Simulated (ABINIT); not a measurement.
An input for ABINIT 10.8.3 (SnS2 (P-3m1)):

```
acell 3*1.0 Angstrom
rprim 
  3.645599877581 0.000000028408 0.000000000000
  -1.822799963392 3.157182091815 0.000000000000
  0.000000000000 0.000000000000 5.893400000000
ntypat 2
znucl 50 16
natom 3
typat 1 2 2
xred 
  0.000000000000 0.000000000000 0.000000000000
  0.333333333333 0.666666666667 0.252321583226
  0.666666666667 0.333333333333 0.747678416774
pp_dirpath "pseudos"
pseudos "Sn.upf, S.upf"
ecut 38
ngkpt 6 6 4
nshiftk 1
shiftk 0 0 0
kptopt 1
chksymbreak 0
nband 22
occopt 1
tolvrs 1e-10
nstep 60
prtwf 0
optforces 0
optstress 0
indata_prefix "in"
outdata_prefix "out"
tmpdata_prefix "tmp"
```

```sh
OMP_NUM_THREADS=1 mpirun -n 4 abinit run.abi > log
```

Question: Estimate wall time and host memory on 4 MPI ranks of Intel Xeon Platinum 8488C (Sapphire Rapids), shared host.

It took 26 s; on shared hardware allow 13 s to 52 s. Peak host memory was 0.39 GiB.

[Paths, hosts, dates, memory and timing lines, banners, echoed tables and standing remarks are left out of the program output.]

[Logs are printed without paths, hosts, clocks, repeated set-up lines and the standing remarks that a program may print on its own settings, such as how far it seeks lower states.]

[Runs of the session that timed out or met a known fault of the program may be left out.]

[Hosts, paths, dates, database ids (printed as entryN), source tags and the programs' standing remarks are cut or masked in the printed files.]

[G0W0 gaps are taken among the corrected bands and points alone; a level outside them can change the order at an edge.]

[Where the unnamed code stands beside ABINIT at settings called matched, ABINIT's density can come from a denser mesh and the files from another edition; pairs whose starting gaps differed by over 0.03 eV were left out, so agreement reads better than it is.]
